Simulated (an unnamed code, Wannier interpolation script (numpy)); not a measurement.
# Strain and the Hall conductivities of TaRu, part 2 of 2

Aim: follow the Hall conductivities of TaRu as the cell is strained.

unnamed code; PBE, plane waves, spinors with spin–orbit coupling; Wannier interpolation.

So far. Step 7 (Sums over the zone): The model follows the run's bands within 1.5 eV of the Fermi energy to 41 meV r.m.s. and 242 meV at worst, inside the 50 and 400 meV that were set as limits. Step 7 (Sums over the zone): On the meshes from coarse to fine the spin Hall component z:xy at 100 K reads 54, 58 and 57 (hbar/e) S/cm. The last step changes it by about 1 %, so at the Fermi energy the sum has settled for this model.

**8. Self-consistent run, the unnamed code**

Level of this step: PBE plane-wave DFT on spinors with spin-orbit coupling, PAW potentials (unnamed code).

The cell is changed (volume strain -0.030, counted from the unstrained cell), and the chain is run anew.

The cell differs from the one that the last finished run ended in (a 3.083 → 3.022 Å, b 3.083 → 3.022 Å, c 3.423 → 3.355 Å).

Input file input.yaml:

```yaml
crystal:
  lattice:
    - [3.02215951, 0.0, 0.0]
    - [0.0, 3.02215951, 0.0]
    - [0.0, 0.0, 3.35476534]
  atoms:
    - { symbol: Ta, position: [0.5, 0.5, 0.5] }
    - { symbol: Ru, position: [0.0, 0.0, 0.0] }
kpoints:
  mp_grid: { grid: [7, 7, 6] }
  band_path:
    path:
      - [0.0, 0.0, 0.0]
      - [0.0, 0.5, 0.0]
      - [0.5, 0.5, 0.0]
      - [0.0, 0.0, 0.0]
      - [0.0, 0.0, 0.5]
      - [0.0, 0.5, 0.5]
    npoints: 15
scf:
  occupations: { method: fermi_dirac, width: 0.05 }
  n_extra_bands: 25
  max_iter: 120
hamiltonian:
  xc: pbe
magnetization:
  noncollinear: true
  spin_orbit: true
output:
  write_bands: true
  eigenvalues: true
checkpoint:
  write: ck
```

Started as:

```
dft run input.yaml --threads 4 --pin off --max-ram 9216MiB --backend cpu --events-out ev --progress --plain --runs-dir out
```

Numbers of over 12 decimals in the logs are rounded to 6 here.

The log of the run:

```text
[...]
Crystal: 2 atoms, lattice volume = 30.641 Å³
Basis set: ecut = 420 eV, 595 PW (Γ)
Bands: 54, of which v1, the nominal top of the filled ones, is band 29 counted from 1 (28 counted from 0)
Symmetry: 16 space group operations + 16 with time reversal
[...]
k-points: 40 of 294
Projection manifold: j_resolved (fully-relativistic pseudo-atomic orbitals)
[...]
k-point 0: bands = [... 25 lower, 19.8075, 20.6596, 20.6596, 22.7075, 22.7075, 24.0895, 24.0895, 26.6377, ... 21 higher]
  k-point 1: bands = [... 25 lower, 19.9025, 20.8012, 20.8012, 22.0721, 22.0721, 23.9790, 23.9790, 25.3435, ... 21 higher]
  k-point 2: bands = [... 25 lower, 20.1723, 20.6334, 20.6334, 21.1799, 21.1799, 23.1611, 23.1611, 23.6179, ... 21 higher]
  k-point 39: bands = [... 25 lower, 19.4410, 19.5189, 19.5189, 21.7966, 21.7966, 22.7048, 22.7048, 26.0730, ... 21 higher]
[key lines of the parts left out:]
SCF converged after 8 iterations
Magnetization: |M| = 0.0000 μB,  M = (+0.0000, +0.0000, +0.0000) μB
Free energy (F): -15835.698413 eV
Fermi energy:    22.291372 eV
```

Elapsed: 4.1 s, on 4 threads of Intel Xeon Platinum 8375C at 2.90GHz (Ice Lake), shared host; peak memory 0.57 GiB.

This step gave:

| Quantity | Value |
| --- | --- |
| Fermi energy | 22.29 eV |

The run, held to time reversal, converged; its Fermi energy lies at 22.29 eV on this program's zero.

**9. The Wannier set**

The Wannier step is made anew for this run.

Trial orbitals: Ta 6s, Ta 6p, Ta 5d, Ru 5s, Ru 5p and Ru 4d (36 spinor functions). The windows are counted from the Fermi energy of the run before: outer to 40.3 eV above it, frozen to 3.0 eV.

input.yaml, the sections that differ from step 8:

```yaml
kpoints:
  mp_grid: { grid: [7, 7, 6] }
checkpoint:
  read: ck
output:
  wannier:
    kmesh: [5, 5, 4]
    projections:
      - { species: Ta, l: s, shell: 6 }
      - { species: Ta, l: p, shell: 6 }
      - { species: Ta, l: d, shell: 5 }
      - { species: Ru, l: s, shell: 5 }
      - { species: Ru, l: p, shell: 5 }
      - { species: Ru, l: d, shell: 4 }
    seedname: w
    disentanglement: { window: [13.27, 62.62], frozen_window: [13.27, 25.29] }
# crystal, scf, hamiltonian, magnetization: as in step 8
```

The log of the run:

```text
[...]
Crystal: 2 atoms, lattice volume = 30.641 Å³
Basis set: ecut = 420 eV, 595 PW (Γ)
Bands: 54, of which v1, the nominal top of the filled ones, is band 29 counted from 1 (28 counted from 0)
Symmetry: 16 space group operations + 16 with time reversal
[...]
k-points: 40 of 294
Projection manifold: j_resolved (fully-relativistic pseudo-atomic orbitals)
[...]
k-point 0: bands = [... 25 lower, 19.8075, 20.6595, 20.6595, 22.7075, 22.7075, 24.0894, 24.0894, 26.6377, ... 21 higher]
  k-point 1: bands = [... 25 lower, 19.9024, 20.8011, 20.8011, 22.0721, 22.0721, 23.9790, 23.9790, 25.3436, ... 21 higher]
  k-point 2: bands = [... 25 lower, 20.1722, 20.6334, 20.6334, 21.1798, 21.1798, 23.1611, 23.1611, 23.6180, ... 21 higher]
  k-point 39: bands = [... 25 lower, 19.4410, 19.5189, 19.5189, 21.7965, 21.7965, 22.7047, 22.7047, 26.0730, ... 21 higher]
[key lines of the parts left out:]
SCF converged after 3 iterations
Magnetization: |M| = 0.0000 μB,  M = (+0.0000, +0.0000, +0.0000) μB
Free energy (F): -15835.698413 eV
Fermi energy:    22.291367 eV
```

Elapsed: 14 s, on 4 threads; peak memory 0.91 GiB; 43 s of CPU time.

The run warns that some states missed the solver's threshold; the test on the path below shows whether that reached the model.

The run wrote the overlaps, projections and energies for the next step.

**10. Sums over the zone**

The script again builds its own model from the overlaps and sums it.

Input file berry.in:

```
seed = w
model = projections
fermi_energy = 22.29137
temperature = 100
threads = 4
electrons = 13
meshes = 25 25 20  50 50 40  70 70 56
reduce_mesh = true
outer_window = 13.27 61.64
frozen_window = 13.27 25.29
subspace_iterations = 15
spread_steps = 150
start = atomic
l_leaves_out = 2 5  # p shells of the metals
broadening = 0.05
bands_file = bands.tsv
path = 0 0 0  0 0.5 0  0.5 0.5 0  0 0 0  0 0 0.5  0 0.5 0.5
check_window = 1.5
```

Started as:

```
python berry.py berry.in
```

The log of the run:

```text
Wannier interpolation of Berry-phase quantities

 bands 88, functions 36, k-points 100 (5 5 4), neighbours 6
 states in the outer window: 64 to 70; frozen: 16 to 22
 subspace: Omega_I = 33.0299 A^2 after 15 iterations; least singular value of the projections 4.03e-02; spread descent 142 steps; share on the trial orbitals 0.9875
 total spread 40.0830 A^2
   n      centre (A)                     spread (A^2)
   1    2.3489    1.5105    1.6773     1.3117
   2    0.6733    1.5104    1.6774     1.3117
   3    1.5111    1.5111    0.7866     1.2219
   4    1.5111    1.5111    2.5682     1.2219
   5    0.6732    1.5117    1.6773     1.3115
   6    2.3489    1.5118    1.6774     1.3115
[...]
sums are averaged over 32 operations of the point group (16 with time reversal)
 Fermi level of the model for 13 electrons at 100 K: 22.2467 eV (-45 meV from the typed one)

 bands on the path within 1.5 eV of the Fermi level: miss against the run's own, r.m.s. 45.5 meV, largest 283 meV (768 levels)
 model ready after 24 s

 anomalous Hall conductivity at the Fermi level (S/cm)
   mesh            T = 0: yz          zx          xy    |  T: yz          zx          xy       seconds   points summed
   25   25   20          0.0         0.0         0.0  |         0.0         0.0         0.0       8.4     12500
   50   50   40          0.0         0.0         0.0  |         0.0         0.0         0.0       8.4     12600
   70   70   56          0.0         0.0         0.0  |         0.0         0.0         0.0      18.9     28800
 mesh 25 25 20: spin Hall z:xy x:yz y:zx      47.2     154.8      47.3; orbital    3553.6    2241.3    2875.7; Nernst   0.000   0.000   0.000
 mesh 50 50 40: spin Hall z:xy x:yz y:zx      52.7     154.1      47.9; orbital    3494.5    2287.1    2926.2; Nernst   0.000   0.000   0.000
 mesh 70 70 56: spin Hall z:xy x:yz y:zx      52.8     150.0      43.7; orbital    3491.8    2312.2    2923.6; Nernst   0.000   0.000   0.000
 largest part removed by the averaging on the shifted mesh 25 25 20 (noise of model and mesh): ahc 1, shc 7, ohc 100

 at the Fermi level, T = 100 K: states below 12.997, density of states 1.866 /eV a cell
[...]
plasma energies xx yy zz (eV):    6.861    6.861    7.115
[...]
spin Hall conductivity ((hbar/e) S/cm); rows current, columns field
   x         0.0        0.0        0.0
             0.0        0.0      150.0
             0.0      -43.7        0.0
   y         0.0        0.0     -150.0
             0.0        0.0        0.0
            43.7        0.0        0.0
   z         0.0       52.8        0.0
           -52.8        0.0        0.0
             0.0        0.0        0.0
 orbital (atom-centred) Hall conductivity ((hbar/e) S/cm); rows current, columns field
   x         0.0        0.0        0.0
             0.0        0.0     2312.2
             0.0    -2923.6        0.0
   y         0.0        0.0    -2312.2
             0.0        0.0        0.0
          2923.6        0.0        0.0
   z         0.0     3491.8        0.0
         -3491.8        0.0        0.0
             0.0        0.0        0.0
[...]
done after 60 s
```

Elapsed: 60 s, on 4 threads; peak memory 0.46 GiB.

Counting electrons on the dense mesh moves the Fermi energy by -45 meV from the typed one; the mesh and smearing of the self-consistent run and the miss of the model all enter. All sums of the script use the moved value.

The model follows the run's bands within 1.5 eV of the Fermi energy to 45 meV r.m.s. and 283 meV at worst, inside the 50 and 400 meV that were set as limits.

On the meshes from coarse to fine the spin Hall component z:xy at 100 K reads 47, 53 and 53 (hbar/e) S/cm. The last step changes it by under 1 %.

**11. The runs together**

| run | spin Hall conductivity ((hbar/e) S/cm) | miss along the path near the Fermi energy, r.m.s. (eV) | core-minutes |
| --- | --- | --- | --- |
| unstrained | 28 | 0.0207 | 5.4 |
| volume strain +0.030 | 57 | 0.0415 | 4.6 |
| volume strain -0.030 | 53 | 0.0455 | 5.2 |

The runs together, line x:yz. Table of spin Hall conductivity, x:yz by shift of the Fermi energy, zero at the neutral filling; values in (hbar/e) S/cm:

| shift of the Fermi energy (eV) | unstrained | volume strain +0.030 | volume strain -0.030 |
| --- | --- | --- | --- |
| -1.50 | 37 | 24.6 | 44.4 |
| -1.40 | 50 | 54.3 | 62.2 |
| -1.35 | 59.2 | 57.6 | 78.7 |
| -1.25 | 106 | 82 | 140 |
| -1.20 | 142 | 108 | 151 |
| -1.10 | 149 | 147 | 128 |
| -1.00 | 123 | 122 | 112 |
| -0.95 | 127 | 116 | 126 |
| -0.85 | 191 | 146 | 204 |
| -0.75 | 387 | 311 | 390 |
| -0.70 | 457 | 383 | 446 |
| -0.60 | 408 | 384 | 382 |
| -0.55 | 383 | 342 | 354 |
| -0.45 | 309 | 292 | 281 |
| -0.35 | 239 | 225 | 219 |
| -0.30 | 207 | 193 | 188 |
| -0.20 | 158 | 142 | 141 |
| -0.10 | 155 | 126 | 128 |
| -0.05 | 171 | 136 | 133 |
| 0.00 | 201 | 153 | 150 |
| 0.05 | 233 | 191 | 191 |
| 0.10 | 238 | 225 | 235 |
| 0.20 | 179 | 146 | 222 |
| 0.30 | -14.9 | -80 | 12.4 |
| 0.35 | -103 | -142 | -86.5 |
| 0.45 | -191 | -188 | -168 |
| 0.55 | -263 | -275 | -245 |
| 0.60 | -334 | -367 | -291 |
| 0.70 | -386 | -504 | -381 |
| 0.75 | -401 | -530 | -412 |
| 0.85 | -364 | -484 | -435 |
| 0.95 | -423 | -539 | -345 |
| 1.00 | -506 | -661 | -382 |
| 1.10 | -814 | -954 | -603 |
| 1.20 | -825 | -758 | -841 |
| 1.25 | -737 | -634 | -800 |
| 1.35 | -577 | -514 | -606 |
| 1.40 | -543 | -492 | -525 |
| 1.50 | -479 | -493 | -458 |

The three components z:xy, x:yz and y:zx, in (ħ/e) S/cm:

| run | z:xy | x:yz | y:zx |
| --- | --- | --- | --- |
| unstrained | 28 | 201 | 45 |
| volume strain +0.030 | 57 | 153 | 16 |
| volume strain -0.030 | 53 | 150 | 44 |

**12. Summary of results**

| Item | Value |
| --- | --- |
| spin Hall conductivity z:xy, unstrained | 28 (hbar/e) S/cm |
| spin Hall conductivity z:xy, volume strain +0.030 | 57 (hbar/e) S/cm |
| spin Hall conductivity z:xy, volume strain -0.030 | 53 (hbar/e) S/cm |

In words: The component that moves most, x:yz, spans 150 to 201 (ħ/e) S/cm over the 3 runs whose values stand, and z:xy spans 28 to 57. Atoms moved with the cell and were not relaxed. The key l_leaves_out is set in some of the runs alone, so the orbital Hall values in their logs rest on different operators. Some of the Wannier steps also ran the program's own minimisation, which adds to their cost and isn't used in the sums. Only the intrinsic part is computed; wherever there are carriers, scattering adds side-jump and skew parts of either sign.

[Logs and program files are shortened in this print: banners, set-up blocks, solver, clock and traceback lines can be left out without a mark of their own.]

[Logs are printed without paths, hosts, clocks, repeated set-up lines and the standing remarks that a program may print on its own settings, such as how far it seeks lower states.]

[Hosts, paths, dates, database ids (printed as entryN), source tags and the programs' standing remarks are cut or masked in the printed files.]

[Where a cell is said to come from a database of computed structures, the database is the Materials Project.]

[Lattice constants of own cells that a recipe calls measured were typed without a cited source.]
